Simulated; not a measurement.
# The substitutional impurity La_Ga in GaN (F-43m) at charge 0, part 2 of 2

Aim: the structure, spin and electronic states of La_Ga in GaN (F-43m) with charge 0. The model is a cell of 54 host atoms with 1 Ga taken out and 1 La put in.

Plane-wave PAW DFT, r2SCAN; relaxation and single points of a defect supercell.

So far: The starting structure; Relaxation, r2SCAN.

### 3. Levels and charges at this geometry

Level of this step: plane-wave PAW DFT, r2SCAN; single point of a neutral defect supercell on the structure relaxed with r2SCAN; PAW set soft_1.

This run also reports how far each state near the gap is spread.

The input, q0.point/input.yaml:

```yaml
crystal:
  checkpoint: "../q0.relax.run"
  host: checkpoint
basis:
  ecutwfc: 500
  xc_grid: 2
hamiltonian:
  xc: r2scan
  pseudopotentials: { kind: paw, paw: { folder: soft_1 } }
kpoints:
  mp_grid: { grid: [2, 2, 2], shift: [0.5, 0.5, 0.5] }
scf:
  occupations: { method: fixed }
  max_iter: 100
output:
  forces: true
  eigenvalues: true
  charged_corrections:
    epsilon: 6.0
    static_epsilon: 10.56
    defect_position: [0.333333, 0.666667, 0.666667]
  eigenstates: { localisation: true }
  populations: true
  band_densities: [{ bands: [v1, v1] }, { bands: [c1, c1] }]
  write_density: true
  write_potential: true
  volumetric_format: npy
checkpoint:
  read: "../q0.relax.run"
  write: "../q0.point.run"
  compress: false
  write_wavefunctions: false
  write_every: 100000
```

The run is started by

```
$ dft run input.yaml --threads 4 --pin off --max-ram 7536MiB --backend cpu --events-out ev --progress --plain --runs-dir out
```

Numbers of over 12 decimals in the logs are rounded to 6 here.

What it wrote:

```text
[...]
crystal.checkpoint: the structure is that of <dir>, a `relax` run, at its step 5: its result, under r2scan at a charge of 0 e; 54 atoms read, 0 with a starting moment; crystal.structure_sha256 for this input is
La: projections on atomic orbitals take those of the free atom [Kr 4d10] 4f0 5s2 5p6 5d1 6s2, of charge +0.00 (hamiltonian.pseudopotentials.projection_atoms); the dataset's partial waves leave at most 1.9e-5 of an orbital's norm unspanned inside its sphere
[...]
Crystal: 54 atoms, lattice volume = 614.353 Å³
Basis set: ecut = 500 eV, 15593 PW (Γ), exchange–correlation on 144×144×144 points (8 copies of the dense FFT grid, shifted against one another)
Bands: 296, of which v1, the nominal top of the filled ones, is band 242 counted from 1 (241 counted from 0)
Symmetry: 1 space group operations
[...]
k-points: 4 of 8 (time reversal used)
[...]
SCF iter   1: F=—  HF=-115235.435111 eV  |F-HF|=—  |Δ(HF+E_count)|=         —  Δρ=2.35e-6  dr2=3.40e-8  dr2_τ=6.77e-10  ethr=2.22e-11  ⟨swp⟩=3.0  Hψ=2933  notcnv=0
[...]
SCF iter   2: F=-115235.435111 eV  HF=-115235.435111 eV  |F-HF|=7.23e-9  |Δ(HF+E_count)|=   1.24e-8  Δρ=1.60e-6  dr2=1.62e-8  dr2_τ=3.13e-10  ethr=7.02e-12  ⟨swp⟩=6.0  Hψ=6040  notcnv=0
SCF 1 converged in 2 iterations: F = -115235.435111 eV  dr2 = 1.62e-8
[...]
SCF converged after 2 iterations
Free energy (F): -115235.435111 eV
[...]
Internal energy: -115235.435111 eV  (E = F + TS)
E sigma→0 (E₀):  -115235.435111 eV
Fermi energy:    10.042632 eV
[...]
--- Forces (eV/Å), atoms counted from 1 ---
  atom   1  Ga    -0.00127517     0.00121446    -0.00219496
  atom   2  N      0.00104323     0.00046197     0.00025576
  [... 15 atoms left out ...]
  atom  18  N     -0.01539793     0.01437073     0.01499411
  [... 6 atoms left out ...]
  atom  25  Ga    -0.00006351     0.00056996    -0.00056670
  [... 3 atoms left out ...]
  atom  29  Ga    -0.00004744    -0.00373784    -0.00014615
  atom  30  N      0.01304711    -0.01593047     0.01476107
  atom  31  Ga    -0.00229594    -0.00157487    -0.00031781
  [... 2 atoms left out ...]
  atom  34  N      0.01516250     0.01468292    -0.01694640
  atom  35  La     0.00285882    -0.00362319     0.00246617
  atom  36  N     -0.01245650    -0.01443785    -0.01529755
  [... 10 atoms left out ...]
  atom  47  Ga     0.00149334    -0.00207474     0.00321991
  [... 5 atoms left out ...]
  atom  53  Ga    -0.00154317    -0.00367231    -0.00060065
  [... 1 atom left out ...]
  max |Σ_I F_I| component: 6.20e-3 eV/Å
--- Band table (eV) ---
[...]
[... further k-points left out ...]
--- Löwdin populations: 54 sites ---
  site symbol       q [e]
     0     Ga     12.1655
     1      N      5.8048
  [... 15 atoms left out ...]
    17      N      5.7306
  [... 6 atoms left out ...]
    24     Ga     12.1734
  [... 3 atoms left out ...]
    28     Ga     12.1731
    29      N      5.7305
    30     Ga     12.1733
  [... 2 atoms left out ...]
    33      N      5.7306
    34     La     10.4125
    35      N      5.7309
  [... 10 atoms left out ...]
    46     Ga     12.1734
  [... 5 atoms left out ...]
    52     Ga     12.1733
  [... 1 atom left out ...]
  spilling = 0.001676 (of n_electrons = 484.000000)
--- Band densities, each state counted as filled ---
  window                                       electrons  max residual (eV)  cut levels
  bands: [v1, v1]                               2.000000            6.7e-10           0
  bands: [c1, c1]                               2.000000             1.8e-5           0
```

Elapsed: 31 s, on 4 threads of AMD EPYC 9R14 (Zen 4), shared host; peak memory 4.3 GiB.

States next to the filling edge at the first k-point, on the run's own zero (eigenstates.tsv). The participation number counts the atoms that a state is spread over, of 54; bands count from 0.

| spin | band | energy (eV) | occupation | participation | largest share on | share |
| --- | --- | --- | --- | --- | --- | --- |
| both | 236 | 9.214 | 2.00 | 32.6 | N12 | 0.07 |
| both | 237 | 9.632 | 2.00 | 31.0 | N18 | 0.08 |
| both | 238 | 9.632 | 2.00 | 31.1 | N34 | 0.07 |
| both | 239 | 9.813 | 2.00 | 4.5 | N36 | 0.44 |
| both | 240 | 9.884 | 2.00 | 11.2 | N18 | 0.23 |
| both | 241 | 9.885 | 2.00 | 11.1 | N34 | 0.22 |
| both | 242 | 12.653 | 0.00 | 51.0 | La35 | 0.04 |
| both | 243 | 14.029 | 0.00 | 23.8 | La35 | 0.17 |
| both | 244 | 14.354 | 0.00 | 28.5 | La35 | 0.13 |
| both | 245 | 14.354 | 0.00 | 28.5 | La35 | 0.13 |
| both | 246 | 14.396 | 0.00 | 28.4 | La35 | 0.13 |

Under r2SCAN at the first k-point of a 2×2×2 shifted mesh, the highest filled state is spread over 11 of 54 atoms, and the lowest empty one, 2.77 eV above it, is spread over 51 of 54 atoms.

Valence electrons by atom (Löwdin), nearest atoms first, with the excess over far atoms of the same element, which can also hold differences between inequivalent host sites (the log counts sites from 0):

| atom | distance from the centre (Å) | electrons | excess |
| --- | --- | --- | --- |
| La35 | 0.01 | 10.413 | - |
| N30 | 2.25 | 5.731 | -0.077 |
| N36 | 2.26 | 5.731 | -0.077 |
| N34 | 2.26 | 5.731 | -0.077 |
| N18 | 2.26 | 5.731 | -0.077 |
| Ga47 | 3.23 | 12.173 | 0.014 |
| Ga25 | 3.23 | 12.173 | 0.014 |
| Ga53 | 3.23 | 12.173 | 0.013 |

Smooth density of the highest filled band in the ac plane at fractional y = 0.667, through the centre, with atoms of Ga and La within 0.45 Å of it.

Values in units of 1e-2 Å⁻³, 13 rows by 16 columns, each cell a mean:
```
0.5 0.1 0.0 0.0 0.1 0.4 0.2 0.1 0.1 0.0 0.1 0.2 0.0 0.1 0.1 0.2
0.7 0.6 0.3 0.4 0.4 0.2 0.5 0.6 0.2 0.0 0.1 0.3 0.2 0.1 0.1 0.6
0.8 2.0 2.3 1.4 3.4 1.6 0.4 0.9 0.6 0.1 0.2 0.5 0.7 0.5 0.1 0.4
0.2 0.7 2.5 1.5 2.6 2.5 0.9 0.3 0.3 0.1 0.3 0.2 0.2 0.5 0.2 0.4
0.9 0.1 0.3 0.5 0.3 0.7 2.8 2.1 0.3 0.1 0.4 0.4 0.0 0.1 0.1 0.5
0.1 0.1 0.0 0.0 0.1 0.6 1.8 1.7 0.4 0.1 0.0 0.0 0.0 0.0 0.0 0.0
0.1 0.3 0.2 0.0 0.1 1.1 4.1 3.5 0.6 0.0 0.0 0.1 0.2 0.0 0.0 0.0
0.0 0.1 0.1 0.1 0.1 0.3 1.1 2.6 1.1 0.1 0.3 0.0 0.1 0.1 0.0 0.0
0.1 0.0 0.0 0.0 0.3 2.1 0.3 0.9 1.2 0.4 1.4 1.0 0.1 0.0 0.0 0.0
0.0 0.0 0.0 0.0 0.1 0.5 0.3 0.2 0.5 0.3 0.1 0.5 0.2 0.0 0.0 0.0
0.0 0.1 0.1 0.0 0.0 0.3 1.1 0.9 0.1 0.0 0.2 1.1 0.9 0.1 0.0 0.0
0.0 0.1 0.1 0.0 0.1 0.1 0.3 0.8 0.3 0.0 0.1 0.4 0.7 0.6 0.2 0.1
0.7 0.0 0.0 0.0 0.1 0.8 0.2 0.4 0.2 0.0 0.4 0.1 0.2 0.7 0.4 0.9
```
Columns run along a (9.5 Å), rows up along c (9.5 Å). Atoms in or near the plane, at fractional coordinates: Ga at (0.99, 0.00), Ga at (0.00, 0.33), Ga at (0.99, 0.67), Ga at (0.33, 0.00), Ga at (0.33, 0.33), La at (0.33, 0.67), Ga at (0.67, 0.00), Ga at (0.67, 0.33), Ga at (0.67, 0.67).

Smooth density of the lowest empty band in the ac plane at fractional y = 0.667, through the centre, with atoms of Ga and La within 0.45 Å of it.

Ten even steps from '_' (-1.58 × 1e-2 Å⁻³) to '@' (9.01 × 1e-2 Å⁻³), each cell a mean:
```
....::::::..::::......................................
....::::::::::::::....................................
......::::::::::::....................................
..........::::::::....................................
..............::......................................
..............::::....................................
............--==++==--................................
__............==%%@@++::............__................
....::::::::::::==%%++::..::::::::....................
....::::::::::::::--==::::::::::::::..................
........::::::::::..::::..::::::::::..................
..........::::::::..........::::::....................
....::::....::::::............::::::....::::..........
....::::::....::::..............::::....::::::....::::
......................................................
__................__................__..............__
__..::................................................
......................................................
......................................................
......................................................
....::::..............................................
....::::::............................................
......................................................
__................__................__................
```
Columns run along a (9.5 Å), rows up along c (9.5 Å). Atoms in or near the plane, at fractional coordinates: Ga at (0.99, 0.00), Ga at (0.00, 0.33), Ga at (0.99, 0.67), Ga at (0.33, 0.00), Ga at (0.33, 0.33), La at (0.33, 0.67), Ga at (0.67, 0.00), Ga at (0.67, 0.33), Ga at (0.67, 0.67).

Electrostatic potential energy in the ac plane at fractional y = 0.667, through the centre, with atoms of Ga and La within 0.45 Å of it. With pseudopotentials it is smooth inside the atoms' cores, unlike the true potential.

Ten even steps from '0' (-15 eV) to '9' (51 eV), each cell a mean:
```
973344325984234326983234336
332234332342234432442234432
322333333322344443322334443
333333333333344444433344444
333333222333333333332233333
233332000023333222232233222
523332000002333247633333258
952333001200233249973333269
973233200100133325984233337
442233320000133332343234332
222334332100233343322334433
333344333333333344433344444
332233333333333333332233333
232123222233333222232123222
533333246523333246523333257
962343259962333249962343259
983234337983244326984234326
442234332553234432453234332
322334433222334443222334443
333344334333344444333334334
332233333332233333332233333
232123223232233222232233222
623333258633333257533333268
962343249973343259962343259
```
Columns run along a (9.5 Å; values clipped at the 3rd and 97th percentile), rows up along c (9.5 Å). Atoms in or near the plane, at fractional coordinates: Ga at (0.99, 0.00), Ga at (0.00, 0.33), Ga at (0.99, 0.67), Ga at (0.33, 0.00), Ga at (0.33, 0.33), La at (0.33, 0.67), Ga at (0.67, 0.00), Ga at (0.67, 0.33), Ga at (0.67, 0.67).

From the caveats of place-levels on the r2SCAN run of this state at a 2×2×2 shifted mesh, each cut to its opening words:

- charge 0: its alignment with the host at atomic sites is doubtful: the mean over the far sites moves by +0.2115 eV from their farther parts to their nearer, more than [...]

### 4. Outcome

```
charge                                                                 : 0
total moment                                                           : none, the run has no spin polarisation
energy gained in the first finished relaxation of this state as set up : 7.17 eV, from the randomly displaced start
largest displacement from the ideal sites                              : 0.31 Å
neighbours of La35                                                     : N 2.26, N 2.26, N 2.26, N 2.26, Ga 3.24, Ga 3.24, Ga 3.24, Ga 3.24, Ga 3.24, Ga 3.24, Ga 3.24, Ga 3.24, Ga 3.24, Ga 3.24 Å
move of La35 off its site                                              : 0.00 Å
highest filled state at the first k-point                              : spread over 11 of 54 atoms
lowest empty state at the first k-point                                : 2.77 eV above it, spread over 51 of 54 atoms
```

What this shows: At charge 0 the cell relaxes by 7.17 eV from its start (a figure that depends in part on that start) in its first finished relaxation; after the last one (r2SCAN) atoms stand up to 0.31 Å from the ideal sites; at the first k-point the highest filled state is spread over 11 of 54 atoms and the lowest empty one lies 2.77 eV above it. place-levels (r2SCAN) holds charge 0 at 0 μB, and puts (+1/0) at 0.06 eV and (0/−1) at 2.20 eV (with band filling) above the valence top, with a gap of 2.17 eV. The energy fell by 7.166 eV from the randomly displaced start; against the sites as typed, N36 ends farthest off, by 0.31 Å, once the mean shift is taken out. What this leaves open: r2SCAN makes the gap too small and tends to spread out bound carriers; spin–orbit coupling, which can matter with heavy atoms, is left out.

[Logs are printed without paths, hosts, clocks, repeated set-up lines and the standing remarks that a program may print on its own settings, such as how far it seeks lower states.]

[Hosts, paths, dates, database ids (printed as entryN), source tags and the programs' standing remarks are cut or masked in the printed files.]

[A defect's name tells the site on which it was built; relaxed atoms can leave that site.]

[For some hosts the program warned that the k-mesh of the response run may be too coarse for force constants and the static dielectric constant; such warnings are not shown here.]
